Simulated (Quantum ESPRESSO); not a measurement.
# KF (Carobbiite): pressure against volume, fitted and tested on a withheld row

System: KF (Carobbiite), 1 K and 1 F in the cell, space group Fm-3m. From the study “KF (Carobbiite): the optical phonon under strain”.

Method: DFT LDA, scalar-relativistic, plane waves, JTH PAW pseudopotentials (Quantum ESPRESSO 7.5). Settings shared by all rows: cutoff 60 Ry, 8×8×8 k-mesh, fixed occupations, SCF threshold 1.00e-12 Ry. Runs of the series that gave no result are left out: uni-0.01-ph (refused).

Each row is one run; the cell is scaled evenly and the fractional positions agree within 0.0002.

The table, with one value held back (times on 4 MPI ranks of Arm Neoverse V2, shared host):

| volume (Å³/atom) | pressure (GPa) | time |
| --- | --- | --- |
| 16.284 | 2.717 | 7 s |
| 16.803 | 1.010 | 7.3 s |
| 17.323 | -0.412 | 7.2 s |
| 17.843 | ? | 6.1 s |
| 18.362 | -2.584 | 6.9 s |

**Question.** Fit the rows given and predict the pressure at volume = 17.843 Å³/atom.

**Law.** The bulk modulus is B = −dP/d ln V, and it changes with volume, so the pressure is fitted as a parabola in u = ln(V/17.323). In symbols, P = c0 + c1 u + c2 u², with pressure in GPa.

**Fit.** Least squares on 4 rows gives c0 = -0.41816, c1 = -43.7005 and c2 = 112.212.

| volume (Å³/atom) | u | computed | fit | computed − fit |
| --- | --- | --- | --- | --- |
| 16.284 | -0.061852 | 2.717 | 2.7141 | 0.0029 |
| 16.803 | -0.030478 | 1.010 | 1.0180 | -0.0080 |
| 17.323 | 0 | -0.412 | -0.4182 | 0.0062 |
| 18.362 | 0.058248 | -2.584 | -2.5829 | -0.0011 |

At V = 17.323, where u = 0, the slope gives B = −dP/d ln V = 43.7 GPa. The fit crosses zero pressure at u = -0.00934, V = 17.16 Å³/atom.

**Prediction.** At volume = 17.843 Å³/atom, u = 0.029576, so the law predicts -1.6125 GPa. The computed value is -1.598 GPa, 0.0145 above the prediction (0.9 % of it). The row lies between fitted rows, so this is an interpolation.

[Hosts, paths, dates, database ids (printed as entryN), source tags and the programs' standing remarks are cut or masked in the printed files.]
